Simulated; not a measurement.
# Band extrema and thermoelectric coefficients of CeO2

Aim: where do the bands of CeO2 have their extrema, how heavy are electrons and holes, and what Seebeck coefficient follows?

Calculated with an electronic-structure code; DFT PBEsol, scalar-relativistic, plane waves, PAW; PAW set soft_1.

### 1. The structure

The structure is tetragonal, space group P4_2/mnm (No. 136). The conventional cell has a = 5.135 Å, b = 5.135 Å, c = 3.636 Å, α = 90.00°, β = 90.00°, γ = 90.00°. Nearest to Ce lie 6 O at 2.27 Å. Nearest to O lie 3 Ce at 2.27 Å. Farther neighbours and most contacts between anions are not listed.

As a file:

```cif
data_structure
_symmetry_space_group_name_H-M 'P4_2/mnm'
_symmetry_Int_Tables_number 136
_cell_length_a 5.1347
_cell_length_b 5.1347
_cell_length_c 3.6364
_cell_angle_alpha 90.000
_cell_angle_beta 90.000
_cell_angle_gamma 90.000
_cell_volume 95.87
loop_
_atom_site_label
_atom_site_type_symbol
_atom_site_symmetry_multiplicity
_atom_site_Wyckoff_symbol
_atom_site_fract_x
_atom_site_fract_y
_atom_site_fract_z
_atom_site_occupancy
Ce1 Ce 2 a 0.50000 0.50000 0.50000 1
O1 O 4 f 0.81266 0.18734 0.50000 1
```

### 2. A first look on a coarse mesh

A coarse mesh with broad smearing shows cheaply whether there is a gap and how far the cell is from rest. The later settings follow from it.

Contents of input.yaml:

```yaml
crystal:
  lattice:
    - [5.134657, 0.0, 0.0]
    - [0.0, 5.134657, 0.0]
    - [0.0, 0.0, 3.63642]
  atoms:
    - { symbol: Ce, position: [0.5, 0.5, 0.5] }
    - { symbol: Ce, position: [0.0, 0.0, 0.0] }
    - { symbol: O, position: [0.81266, 0.18734, 0.5] }
    - { symbol: O, position: [0.18734, 0.81266, 0.5] }
    - { symbol: O, position: [0.31266, 0.31266, 0.0] }
    - { symbol: O, position: [0.68734, 0.68734, 0.0] }
kpoints:
  mp_grid: { grid: [4, 4, 6] }
hamiltonian:
  xc: pbesol
  pseudopotentials: { kind: paw, paw: { folder: soft_1 }, xc_functional: pbe }
scf:
  occupations: { method: gaussian, width: 0.1 }
output:
  forces: true
  stress: true
  eigenvalues: true
basis:
  ecutwfc: 600.0
```

The run is started by

```console
$ dft run input.yaml --threads 4 --pin off --max-ram 16384MiB --backend cpu --events-out ev --progress --plain --runs-dir out
```

Numbers of over 12 decimals in the logs are rounded to 6 here.

The program printed:

```text
band count auto-derived: 43 (N_el = 48.0; filled up to band 24; 30 by the electrons, moments and atoms)
Engine: dft, aarch64-unknown-linux-gnu
Pseudopotentials: kind: paw
Pseudopotential: Ce, paw, valence charge 12, recommended cutoff 420 eV (normal), soft_1/Ce.paw
Pseudopotential: O, paw, valence charge 6, recommended cutoff 420 eV (normal), soft_1/O.paw
Functional definition: PBEsol
  exchange = pbesol_x
  correlation = pbesol_c
Crystal: 6 atoms, lattice volume = 95.873 Å³
Basis set: ecut = 600 eV, 3203 PW (Γ), exchange–correlation on 90×90×60 points (8 copies of the dense FFT grid, shifted against one another)
Bands: 43, of which v1, the nominal top of the filled ones, is band 24 counted from 1 (23 counted from 0)
Symmetry: 16 space group operations
Space group: P42/mnm (ITA 136), of the structure as read, at distance tolerance 4.6e-5 Å
k-points: 24 of 96
Non-local potential: Ce, projectors of the file, l = 0: 3, l = 1: 2, l = 2: 2, l = 3: 3
Non-local potential: O, projectors of the file, l = 0: 2, l = 1: 2, l = 2: 1
PAW form: soft (Blöchl's): semilocal exchange-correlation on the pseudo side does not see the compensation charge
PAW frozen core: Ce, regenerated for the run's functional, and the local potential with it (the file was generated under x = pbe(κ = 0.804, μ = 0.219515), c = pbe(β = 0.066725))
PAW frozen core: O, regenerated for the run's functional, and the local potential with it (the file was generated under x = pbe(κ = 0.804, μ = 0.219515), c = pbe(β = 0.066725))
PAW one-centre angular grid: Ce, 590 points (default); XC on 64 Gauss nodes
PAW one-centre angular grid: O, 110 points (default); XC on 64 Gauss nodes
Initial density: superposition of atomic densities (chi_scale 0.1, normalization cell, long waves kept (reshape's long-wave potential 0.00 eV rms))
Initial wavefunctions: pseudopotential atomic-orbital guess
Functional: x = pbesol(κ = 0.804, μ = 0.123457), c = pbesol(β = 0.046)
SCF iter   1: F=—  HF=-15223.825216 eV  |F-HF|=—  |Δ(HF+E_count)|=         —  Δρ=6.19e-2  dr2=4.34e0  ethr=3.10e-3  ⟨swp⟩=5.5  Hψ=3362  notcnv=0
preconditioner: auto → Resta (q_TF=auto, 2.431 Å⁻¹)  ε∞=6.2  [insulator: Δε(μ)=1.181 eV  Ē_g=11.078 eV  σ=0.100 eV  W_gap=1.00  n_scr=18 (ndim 8)  ℏωp=25.2 eV  f_vac=0.000  D(μ)=0.00/eV (n_scr^D=0)  ε∞_Penn≈6.2]
SCF iter   2: F=—  HF=-15223.371412 eV  |F-HF|=—  |Δ(HF+E_count)|=   4.54e-1  Δρ=2.91e-2  dr2=1.32e0  ethr=3.10e-3  ⟨swp⟩=2.0  Hψ=1461  notcnv=0  defer=219
SCF iter   3: F=—  HF=-15223.147179 eV  |F-HF|=—  |Δ(HF+E_count)|=   2.24e-1  Δρ=8.74e-3  dr2=1.22e-1  ethr=2.75e-3  ⟨swp⟩=2.8  Hψ=1320  notcnv=0  defer=219
SCF iter   4: F=—  HF=-15223.144931 eV  |F-HF|=—  |Δ(HF+E_count)|=   2.25e-3  Δρ=2.66e-3  dr2=6.79e-3  ethr=2.53e-4  ⟨swp⟩=2.9  Hψ=1635  notcnv=0  defer=220
SCF iter   5: F=—  HF=-15223.149800 eV  |F-HF|=—  |Δ(HF+E_count)|=   4.87e-3  Δρ=3.89e-4  dr2=1.66e-4  ethr=1.41e-5  ⟨swp⟩=2.2  Hψ=1176  notcnv=0  defer=220
SCF iter   6: F=—  HF=-15223.150080 eV  |F-HF|=—  |Δ(HF+E_count)|=   2.80e-4  Δρ=1.25e-4  dr2=1.79e-5  ethr=3.47e-7  ⟨swp⟩=2.4  Hψ=1232  notcnv=0  defer=220
SCF iter   7: F=—  HF=-15223.150144 eV  |F-HF|=—  |Δ(HF+E_count)|=   6.34e-5  Δρ=2.71e-5  dr2=6.94e-7  ethr=3.72e-8  ⟨swp⟩=2.2  Hψ=1287  notcnv=0  defer=220
SCF iter   8: F=-15223.150144 eV  HF=-15223.150144 eV  |F-HF|=2.43e-8  |Δ(HF+E_count)|=   6.77e-7  Δρ=4.59e-6  dr2=1.54e-8  ethr=2.08e-10  ⟨swp⟩=10.0  Hψ=4974  notcnv=0
SCF 1 converged in 8 iterations: F = -15223.150144 eV  dr2 = 1.54e-8
  greatest PAW one-centre occupation: 0.982 electrons in one spin orbital (limit 2), on the Ce atom at site 1 (counted from 0), in its partial waves of l = 0
SCF converged after 8 iterations
Free energy (F): -15223.150144 eV
Harris-Foulkes:  -15223.150144 eV  (|F-HF|=2.43e-8)
Internal energy: -15223.150144 eV  (E = F + TS)
E sigma→0 (E₀):  -15223.150144 eV
Fermi energy:    8.626033 eV
--- Per-component energies (eV) ---
  E_band       = -100.758703
  E_kinetic    = 1146.963021
  E_local      = -2333.722806  (includes V_loc(G=0)·N_el)
  E_nonlocal   = 411.359689
  E_hartree    = 861.129203
  E_xc         = -576.340554
  E_vxc        = -708.662530  (∫ρ·V_xc dr)
  E_paw        = -11594.871950  (= ΣΔE_a)
  E_vpaw       = -338.952175  (= ΣTr[D̂ρ^β])
  E_aug_tail   = 0.000763  (compensation charges beyond the density's cutoff)
  E_ewald      = -3138.260361
  E_core_change = 0.592851  (= ΣΔE_core)
  E_smearing   = -0.000000  (= −TS)
  E_closure    = 0.000000  (closes the sum)
  Σ components = -15223.150144   (vs F -15223.150144, Δ=0.00e0)
--- Forces (eV/Å), atoms counted from 1 ---
  atom   1  Ce     0.00000000     0.00000000     0.00000000
  atom   2  Ce     0.00000000    -0.00000000     0.00000000
  atom   3  O      0.04553337    -0.04553337     0.00000000
  atom   4  O     -0.04553337     0.04553337     0.00000000
  atom   5  O      0.04553337     0.04553337     0.00000000
  atom   6  O     -0.04553337    -0.04553337     0.00000000
  max |Σ_I F_I| component: 2.08e-17 eV/Å
--- Stress (GPa, compression-positive) ---
       -3.999293       0.000000       0.000000
        0.000000      -3.999293       0.000000
        0.000000       0.000000      -5.736142
  P = ⅓ Tr σ = -4.5782 GPa (-45.782 kbar)
--- Band table (eV; the first three rows and the last of 24) ---
  k-point 0: bands = [... 20 lower, 7.1567, 7.1567, 7.2752, 7.6632, 9.6828, 9.6828, 9.7214, 9.8284, ... 15 higher]
  k-point 1: bands = [... 20 lower, 6.9458, 7.2459, 7.2459, 7.4159, 9.7013, 9.7013, 9.8305, 9.8571, ... 15 higher]
  k-point 2: bands = [... 20 lower, 6.7154, 6.8142, 7.4397, 7.4397, 9.7427, 9.7427, 9.7896, 9.8650, ... 15 higher]
  k-point 23: bands = [... 20 lower, 6.9417, 6.9417, 7.1806, 7.1806, 9.7073, 9.7073, 9.7454, 9.7454, ... 15 higher]
```

Run time: 3 s. Hardware: 4 threads of Arm Neoverse V2, shared host; peak memory 0.5 GiB; 10 s of CPU time.

A gap read on the k-mesh alone can miss the band edges.

This step gave:

* free energy: -15223.1501 eV
* pressure: -4.578 GPa
* energy per atom: -2537.1917 eV
* volume per atom: 15.98 Å³/atom
* VBM k: 0, 0, 0
* CBM k: -0.5, -0.5, 0
* gap on the ground-state mesh: 1.929 eV
* direct gap on the ground-state mesh: 2.020 eV

The cell starts stretched (-4.6 GPa), and the mesh shows a gap of 1.93 eV.

### 3. Relaxing the structure

Band edges move by tens of meV for each per cent of volume, so cell and ions are relaxed before anything is read from the bands.

input.yaml, as its differences from that of step 2:

```diff
@@ -13,3 +13,3 @@
 kpoints:
-  mp_grid: { grid: [4, 4, 6] }
+  mp_grid: { grid: [6, 6, 6] }
 hamiltonian:
@@ -18,3 +18,3 @@
 scf:
-  occupations: { method: gaussian, width: 0.1 }
+  occupations: { method: gaussian, width: 0.02 }
 output:
@@ -25 +25,6 @@
   ecutwfc: 600.0
+relax:
+  adjacent_minimum: "off"
+  f_tol: 0.005
+  max_steps: 80
+  cell: { stress_tol: 0.05 }
```

The program printed:

```text
[...]
Crystal: 6 atoms, lattice volume = 95.873 Å³
Basis set: ecut = 600 eV, 3203 PW (Γ), exchange–correlation on 90×90×60 points (8 copies of the dense FFT grid, shifted against one another)
Bands: 43, of which v1, the nominal top of the filled ones, is band 24 counted from 1 (23 counted from 0)
Symmetry: 16 space group operations
[...]
k-points: 40 of 216
[...]
SCF iter   1: F=—  HF=-15223.825235 eV  |F-HF|=—  |Δ(HF+E_count)|=         —  Δρ=6.19e-2  dr2=4.34e0  ethr=3.10e-3  ⟨swp⟩=5.2  Hψ=5757  notcnv=0
[...]
SCF iter   8: F=-15223.150145 eV  HF=-15223.150145 eV  |F-HF|=2.47e-8  |Δ(HF+E_count)|=   6.81e-7  Δρ=4.45e-6  dr2=1.47e-8  ethr=2.08e-10  ⟨swp⟩=10.0  Hψ=8299  notcnv=0
SCF 1 converged in 8 iterations: F = -15223.150145 eV  dr2 = 1.47e-8
[...]
relax step   1: F+E_penalty+E_count = -15223.15014465 eV  Δ(F+E_penalty+E_count) = +0.000e0 eV  max|allowed force component| = 4.553e-2 eV/Å  Δτ_max = 0.0000 Å  P = -4.578 GPa  Ω = 95.873 Å³  (8 SCF iters, dr2 threshold 1.00e-7 eV, accepted)
Crystal: 6 atoms, lattice volume = 90.897 Å³
Basis set: ecut = 600 eV, 3019 PW (Γ), exchange–correlation on 90×90×60 points (8 copies of the dense FFT grid, shifted against one another)
[...]
iter 1 solved again at ethr=1.07e-4 eV; its pass at ethr=3.10e-3 eV (dr2=5.14e-2 eV) is discarded
[...]
SCF iter   7: F=-15223.170508 eV  HF=-15223.170509 eV  |F-HF|=4.57e-7  |Δ(HF+E_count)|=   1.62e-6  Δρ=2.39e-5  dr2=5.95e-7  ethr=1.25e-9  ⟨swp⟩=3.6  Hψ=6391  notcnv=0
SCF 2 converged in 7 iterations: F = -15223.170508 eV  dr2 = 5.95e-7
relax step   2: F+E_penalty+E_count = -15223.17050842 eV  Δ(F+E_penalty+E_count) = -2.036e-2 eV  max|allowed force component| = 4.152e-3 eV/Å  Δτ_max = 0.0009 Å  P = +3.667 GPa  Ω = 90.897 Å³  energy of the carried Pulay correction = +2.792e-4 eV  (7 SCF iters, dr2 threshold 6.00e-7 eV, accepted)
Crystal: 6 atoms, lattice volume = 92.874 Å³
Basis set: ecut = 600 eV, 3099 PW (Γ), exchange–correlation on 90×90×60 points (8 copies of the dense FFT grid, shifted against one another)
[...]
SCF iter   6: F=-15223.193451 eV  HF=-15223.193451 eV  |F-HF|=3.56e-7  |Δ(HF+E_count)|=   5.29e-6  Δρ=1.69e-5  dr2=2.87e-7  ethr=1.25e-9  ⟨swp⟩=3.7  Hψ=6617  notcnv=0
SCF 3 converged in 6 iterations: F = -15223.193451 eV  dr2 = 2.87e-7
relax step   3: F+E_penalty+E_count = -15223.19345094 eV  Δ(F+E_penalty+E_count) = -2.294e-2 eV  max|allowed force component| = 2.800e-2 eV/Å  Δτ_max = 0.0072 Å  P = -0.172 GPa  Ω = 92.874 Å³  energy of the carried Pulay correction = +1.665e-4 eV  (6 SCF iters, dr2 threshold 6.00e-7 eV, accepted)
[...]
relax step   4: F+E_penalty+E_count = -15223.19412486 eV  Δ(F+E_penalty+E_count) = -6.739e-4 eV  max|allowed force component| = 1.256e-4 eV/Å  Δτ_max = 0.0038 Å  P = +0.017 GPa  Ω = 92.847 Å³  energy of the carried Pulay correction = +1.681e-4 eV  (5 SCF iters, dr2 threshold 6.00e-7 eV, accepted)
[...]
SCF iter   6: F=-15223.193961 eV  HF=-15223.193961 eV  |F-HF|=1.09e-11  |Δ(HF+E_count)|=  9.64e-11  Δρ=2.12e-7  dr2=2.81e-11  ethr=1.00e-12  ⟨swp⟩=4.0  Hψ=4228  notcnv=0
SCF 5 converged in 6 iterations: F = -15223.193961 eV  dr2 = 2.81e-11
[...]
relax step   5: F+E_penalty+E_count = -15223.19396072 eV  Δ(F+E_penalty+E_count) = +1.641e-4 eV  max|allowed force component| = 9.497e-5 eV/Å  Δτ_max = 0.0000 Å  P = +0.017 GPa  Ω = 92.847 Å³  stress off target by 4.43e-2 GPa  SCF on the basis re-selected at this cell (its energy is not comparable with the rows above)  (6 SCF iters)
basis re-selected at this cell: Δ(F+E_penalty+E_count) = +1.641e-4 eV, ΔP = -0.000 GPa vs the last step (what re-selecting the basis moved, of the pressure what is left beyond the Pulay correction that the steps carried, after the strain that the cell walked since its last selection, with what the two solves' SCF thresholds leave and, on support functions, any second-order correction that the steps lacked; it is no m [...]
SCF converged after 6 iterations
Free energy (F): -15223.193961 eV
[...]
Internal energy: -15223.193961 eV  (E = F + TS)
E sigma→0 (E₀):  -15223.193961 eV
Fermi energy:    9.094686 eV
[...]
--- Forces (eV/Å), atoms counted from 1 ---
  atom   1  Ce     0.00000000    -0.00000000     0.00000000
  atom   2  Ce     0.00000000     0.00000000     0.00000000
  atom   3  O      0.00009497    -0.00009497     0.00000000
  atom   4  O     -0.00009497     0.00009497     0.00000000
  atom   5  O      0.00009497     0.00009497     0.00000000
  atom   6  O     -0.00009497    -0.00009497     0.00000000
  max |Σ_I F_I| component: 2.60e-18 eV/Å
--- Stress (GPa, compression-positive) ---
        0.002644       0.000000       0.000000
        0.000000       0.002644       0.000000
        0.000000       0.000000       0.044313
  P = ⅓ Tr σ = 0.0165 GPa (0.165 kbar)
--- Band table (eV; the first three rows and the last of 40) ---
  k-point 0: bands = [... 20 lower, 7.6158, 7.6158, 7.7576, 8.0473, 10.2452, 10.2452, 10.2772, 10.3967, ... 15 higher]
  k-point 1: bands = [... 20 lower, 7.4128, 7.7027, 7.7027, 7.7887, 10.2652, 10.2652, 10.3901, 10.4196, ... 15 higher]
  k-point 2: bands = [... 20 lower, 7.1192, 7.1572, 7.8927, 7.8927, 10.3105, 10.3105, 10.3466, 10.4335, ... 15 higher]
  k-point 39: bands = [... 20 lower, 7.3902, 7.3902, 7.5987, 7.5987, 10.2662, 10.2662, 10.3122, 10.3122, ... 15 higher]
--- Relaxed structure (4 steps of the walk, 4 accepted, 1 SCFs on fresh bases) ---
  F+E_penalty+E_count = -15223.19396072 eV   max|allowed force component| = 9.497e-5 eV/Å   (the final SCF, on the basis selected at the relaxed cell)
  cell:  # Å, volume = 92.8467 Å³
    - [5.076004, 0, 0.0]
    - [0, 5.076004, 0.0]
    - [0.0, 0.0, 3.603485]
  atoms:
    - { symbol: Ce, position: [0.5, 0.5, 0.500000] }
    - { symbol: Ce, position: [0, 0, 0.0] }
    - { symbol: O, position: [0.812988, 0.187012, 0.500000] }
    - { symbol: O, position: [0.187012, 0.812988, 0.500000] }
    - { symbol: O, position: [0.312988, 0.312988, 0.0] }
    - { symbol: O, position: [0.687012, 0.687012, 0.0] }
```

Elapsed: 22 s, on 4 threads; peak memory 0.6 GiB.

Relaxation path:

```
step  energy less that of the first step (eV)  largest force component (eV/Å)  pressure (GPa)  volume (Å³)
   1                                   0.0000                          0.0455           -4.58        95.87
   2                                  -0.0204                          0.0042            3.67        90.90
   3                                  -0.0433                          0.0280           -0.17        92.87
   4                                  -0.0440                          0.0001            0.02        92.85
  5*                                  -0.0438                          0.0001            0.02        92.85
```

Relaxation steps marked * repeat the geometry before them on a plane-wave basis chosen anew for their cell, so energy and pressure can jump there.

Forces are held to the 16 operations that the run works with; a distortion that breaks them can't arise in this run.

```
conventional cell, symmetrised  before  after  change
                         a (Å)   5.135  5.076  -1.1 %
                         b (Å)   5.135  5.076  -1.1 %
                         c (Å)   3.636  3.603  -0.9 %
              volume (Å³/atom)   15.98  15.47  -3.2 %
```

The relaxed structure:

```xyz
6
Lattice="5.0760 0.0000 0.0000 0.0000 5.0760 0.0000 0.0000 0.0000 3.6035" Properties=species:S:1:pos:R:3 pbc="T T T"
Ce    2.5380    2.5380    1.8017
Ce    0.0000    0.0000    0.0000
O     4.1267    0.9493    1.8017
O     0.9493    4.1267    1.8017
O     1.5887    1.5887    0.0000
O     3.4873    3.4873    0.0000
```

This step gave:

```yaml
free_energy: -15223.1940 eV
pressure: 0.01653 GPa
energy_per_atom: -2537.1990 eV
volume_per_atom: 15.47 Å³/atom
gap_on_the_ground_state_mesh: 2.095 eV
direct_gap_on_the_ground_state_mesh: 2.198 eV
```

The relaxation ends with a largest force component of 9.5e-5 eV/Å and a pressure of 0.02 GPa.

### 4. Tight relaxation

The runs that follow take small differences, which need a base closer to rest than an ordinary relaxation gives.

input.yaml, the sections that differ from step 3:

```yaml
crystal:
  lattice:
    - [5.0760036281, 0.0, 0.0]
    - [0.0, 5.0760036281, 0.0]
    - [0.0, 0.0, 3.6034853141]
  atoms:
    - { symbol: Ce, position: [0.5, 0.5, 0.5] }
    - { symbol: Ce, position: [0.0, 0.0, 0.0] }
    - { symbol: O, position: [0.8129883974, 0.1870116026, 0.5] }
    - { symbol: O, position: [0.1870116026, 0.8129883974, 0.5] }
    - { symbol: O, position: [0.3129883974, 0.3129883974, 0.0] }
    - { symbol: O, position: [0.6870116026, 0.6870116026, 0.0] }
scf:
  occupations: { method: fixed }
relax:
  adjacent_minimum: "off"
  f_tol: 0.001
  max_steps: 60
  cell: { stress_tol: 0.01 }
# kpoints, hamiltonian, output, basis: as in step 3
```

The program printed:

```text
[...]
Crystal: 6 atoms, lattice volume = 92.847 Å³
Basis set: ecut = 600 eV, 3099 PW (Γ), exchange–correlation on 90×90×60 points (8 copies of the dense FFT grid, shifted against one another)
Bands: 30, of which v1, the nominal top of the filled ones, is band 24 counted from 1 (23 counted from 0)
Symmetry: 16 space group operations
[...]
k-points: 40 of 216
[...]
cell:  # Å, volume = 92.8515 Å³
    - [5.075746, 0.0, 0.0]
    - [0.0, 5.075746, 0.0]
    - [0.0, 0.0, 3.604037]
  atoms:
    - { symbol: Ce, position: [0.5, 0.5, 0.5] }
    - { symbol: Ce, position: [0, 0, 0.0] }
    - { symbol: O, position: [0.813003, 0.186997, 0.5] }
    - { symbol: O, position: [0.186997, 0.813003, 0.5] }
    - { symbol: O, position: [0.313003, 0.313003, 0.0] }
    - { symbol: O, position: [0.686997, 0.686997, 0.0] }
[key lines of the parts left out:]
SCF converged after 5 iterations
Free energy (F): -15223.193962 eV
Fermi energy:    8.046824 eV
P = ⅓ Tr σ = -0.0003 GPa (-0.003 kbar)
```

Run time: 16 s. Hardware: 4 threads; peak memory 0.54 GiB; 58 s of CPU time.

Little changed from the start: no atom moved by 0.005 Å and no cell edge by 0.1 %.

This step gave:

| Item | Value |
| --- | --- |
| pressure | -3.10e-4 GPa |
| volume per atom | 15.48 Å³/atom |

[end of part 1 of 3]

[Launcher and loader lines and one remark on files are left out of these logs.]

[Logs are printed without paths, hosts, clocks, repeated set-up lines and the standing remarks that a program may print on its own settings, such as how far it seeks lower states.]

[Hosts, paths, dates, database ids (printed as entryN), source tags and the programs' standing remarks are cut or masked in the printed files.]
